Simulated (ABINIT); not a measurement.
## BeSe (F-43m): G0W0 in ABINIT against the bands in the self-energy

Aim: move the bands in the self-energy of a G0W0 run on BeSe (F-43m) over a wide range.

Main program and level: ABINIT 10.8.3; PBE and many-body steps on it, plane waves.

Most raw output is cut from this account.

The database entry behind the starting cell differs from later determinations by our own check (about 1.3 % short), so it need not match the best structure at ambient conditions.

### Step 1. Set-up

It takes space group F-43m (No. 216, cubic). Conventional cell: a = 5.070 Å, b = 5.070 Å, c = 5.070 Å, α = 90.00°, β = 90.00°, γ = 90.00°. Nearest to Be lie 4 Se at 2.20 Å. Se has 4 Be at 2.20 Å nearest. Farther neighbours and most contacts between anions are not listed.

The cell and positions come from the Crystallography Open Database and are kept as given unless a step says otherwise.

### Step 2. Screening, 4×4×4 mesh, 83 bands, screening to 176.9 eV

This step: ABINIT 10.8.3; RPA screening on PBE, plane waves, norm-conserving pseudopotentials.

The RPA dielectric matrix is built and inverted for each q.

run.abi reads:

```
acell 3*1.0 Angstrom
rprim 
  -0.000000000000 2.535000000000 2.535000000000
  2.535000000000 0.000000000000 2.535000000000
  2.535000000000 2.535000000000 -0.000000000000
ntypat 2
znucl 4 34
natom 2
typat 1 2
xred 
  0.000000000000 0.000000000000 0.000000000000
  0.250000000000 0.250000000000 0.250000000000
pp_dirpath "pseudos"
pseudos "Be.upf, Se.upf"
ecut 39
ngkpt 4 4 4
nshiftk 1
shiftk 0 0 0
kptopt 1
chksymbreak 0
istwfk *1
occopt 1
irdwfk 1
optdriver 3
nband 83
ecuteps 6.5
inclvkb 2
awtr 1
symchi 1
indata_prefix "in"
outdata_prefix "out"
tmpdata_prefix "tmp"
```

Started as:

```bash
> OMP_NUM_THREADS=1 mpirun -n 4 abinit run.abi > log
```

Wall time 30 s (4 MPI ranks of Arm Neoverse N1, shared host); peak memory 0.6 GiB; 2 min of CPU time.

Numbers from this step:

| Property | Result |
| --- | --- |
| ε∞ with local fields, on this mesh, along the program's q direction | 6.936 |
| the same without local fields | 7.919 |
| plasma frequency | 29.09 eV |
| plane waves in the screening matrix | 169 |

Local fields lower ε∞ by 12 %. On a Γ-centred mesh this coarse the value itself is usually too large, while a short band sum pulls it down.

### Step 3. 18 bands

This step: G0W0 on PBE, plane waves, norm-conserving pseudopotentials.

Changes to run.abi since step 2:

```diff
@@ -23,8 +23,17 @@
 irdwfk 1
-optdriver 3
-nband 83
+optdriver 4
+nband 18
+gwcalctyp 0
+ecutsigx 39
+symsigma 1
+nkptgw 2
+kptgw 
+  0.0000000000 0.0000000000 0.0000000000
+  0.5000000000 0.5000000000 0.0000000000
+bdgw 
+  8 14
+  9 12
 ecuteps 6.5
-inclvkb 2
-awtr 1
-symchi 1
+irdscr 1
+ppmodel 1
 indata_prefix "in"
```

The job ended after 4.9 s (4 MPI ranks; peak memory 0.55 GiB).

This step gave:

| Item | Value |
| --- | --- |
| G0W0 gap on the points computed | 4.082 eV |
| starting gap on the mesh | 2.536 eV |
| k of the valence top | 0, 0, 0 |
| k of the conduction bottom | 0.5, 0.5, 0 |
| Z at the valence top | 0.823 |
| Z at the conduction bottom | 0.84 |
| least direct G0W0 gap on the computed points | 6.327 eV |

### Step 4. 28 bands

The self-energy is evaluated for the states that the input lists, and the levels follow from it, in one-shot runs by the linearised quasiparticle equation.

Changes to run.abi since step 3:

```diff
@@ -24,3 +24,3 @@
 optdriver 4
-nband 18
+nband 28
 gwcalctyp 0
```

Elapsed: 5.5 s, on 4 MPI ranks; peak memory 0.55 GiB; 21 s of CPU time.

Numbers from this step:

```
G0W0 gap on the points computed              : 4.154 eV
starting gap on the mesh                     : 2.536 eV
k of the valence top                         : 0, 0, 0
k of the conduction bottom                   : 0.5, 0.5, 0
Z at the valence top                         : 0.815
Z at the conduction bottom                   : 0.832
least direct G0W0 gap on the computed points : 6.408 eV
```

The gap on the mesh goes from 2.54 eV to 4.15 eV, a correction of +1.62 eV.

### Step 5. 53 bands

Changes to run.abi since step 4:

```diff
@@ -24,3 +24,3 @@
 optdriver 4
-nband 28
+nband 53
 gwcalctyp 0
```

Elapsed: 7.5 s, on 4 MPI ranks; peak memory 0.55 GiB; 30 s of CPU time.

Numbers from this step:

```yaml
g0w0_gap_on_the_points_computed: 4.271 eV
starting_gap_on_the_mesh: 2.536 eV
k_of_the_valence_top: 0, 0, 0
k_of_the_conduction_bottom: 0.5, 0.5, 0
least_direct_g0w0_gap_on_the_computed_points: 6.454 eV
```

Against the run before, the gap moves by +0.117 eV.

### Step 6. 83 bands

Changes to run.abi since step 5:

```diff
@@ -24,3 +24,3 @@
 optdriver 4
-nband 53
+nband 83
 gwcalctyp 0
```

The job ended after 9.6 s (4 MPI ranks; peak memory 0.58 GiB).

Numbers from this step:

```yaml
g0w0_gap_on_the_points_computed: 4.326 eV
starting_gap_on_the_mesh: 2.536 eV
k_of_the_valence_top: 0, 0, 0
k_of_the_conduction_bottom: 0.5, 0.5, 0
least_direct_g0w0_gap_on_the_computed_points: 6.469 eV
```

Against the run before, the gap moves by +0.055 eV.

### Step 7. The runs together

Times are wall times on 4 MPI ranks of Arm Neoverse N1, shared host, good to a factor of about two. A run's time includes the screening step that it read.

| run | mesh | bands | screening cutoff (eV) | DFT gap (eV) | gap on the mesh (eV) | direct (eV) | ε∞ used | time |
| --- | --- | --- | --- | --- | --- | --- | --- | --- |
| 18 bands | 4×4×4 | 18 | 176.9 | 2.536 | 4.082 | 6.327 | 6.94 | 35 s |
| 28 bands | 4×4×4 | 28 | 176.9 | 2.536 | 4.154 | 6.408 | 6.94 | 36 s |
| 53 bands | 4×4×4 | 53 | 176.9 | 2.536 | 4.271 | 6.454 | 6.94 | 38 s |
| 83 bands | 4×4×4 | 83 | 176.9 | 2.536 | 4.326 | 6.469 | 6.94 | 40 s |

### Step 8. What came out

```yaml
18_bands: 4.082 eV
28_bands: 4.154 eV
53_bands: 4.271 eV
83_bands: 4.326 eV
known_limits: not at the basis limit; exchange with frozen shells missing; no spin-orbit coupling; coarse k mesh
```

**Reading.** The setting moved: bands in the self-energy. From 18 bands to 83 bands the gap moves by +0.24 eV. The last step still moves it by +0.055 eV. Bands and screening cutoff are coupled, so a series along one setting does not show full convergence. Bands and cutoff are finite, so the gap is not at the basis limit. The miss can reach some tenths of an eV and take either sign; the mesh is an error of its own. In the G0W0 runs levels were corrected at 2 k points alone, so a gap called «on the mesh» is the least over those, and an edge elsewhere would be missed. The 4×4×4 mesh is coarse for this cell, which bears on the long-range parts of exchange and screening. The norm-conserving file of at least one element keeps a d shell over frozen s and p shells of the same row. Exchange with those shells is missing from the self-energy, an error of 0.3 to 0.9 eV in cases checked, whose sign depends on which edge lies on those atoms. The many-body steps are scalar-relativistic: spin-orbit coupling is not in them.

[Paths, hosts, dates, memory and timing lines, banners, echoed tables and standing remarks are left out of the program output.]

[Logs are printed without paths, hosts, clocks, repeated set-up lines and the standing remarks that a program may print on its own settings, such as how far it seeks lower states.]

[Runs of the session that timed out or met a known fault of the program may be left out.]

[Hosts, paths, dates, database ids (printed as entryN), source tags and the programs' standing remarks are cut or masked in the printed files.]

[G0W0 gaps are taken among the corrected bands and points alone; a level outside them can change the order at an edge.]

[Where the unnamed code stands beside ABINIT at settings called matched, ABINIT's density can come from a denser mesh and the files from another edition; pairs whose starting gaps differed by over 0.03 eV were left out, so agreement reads better than it is.]
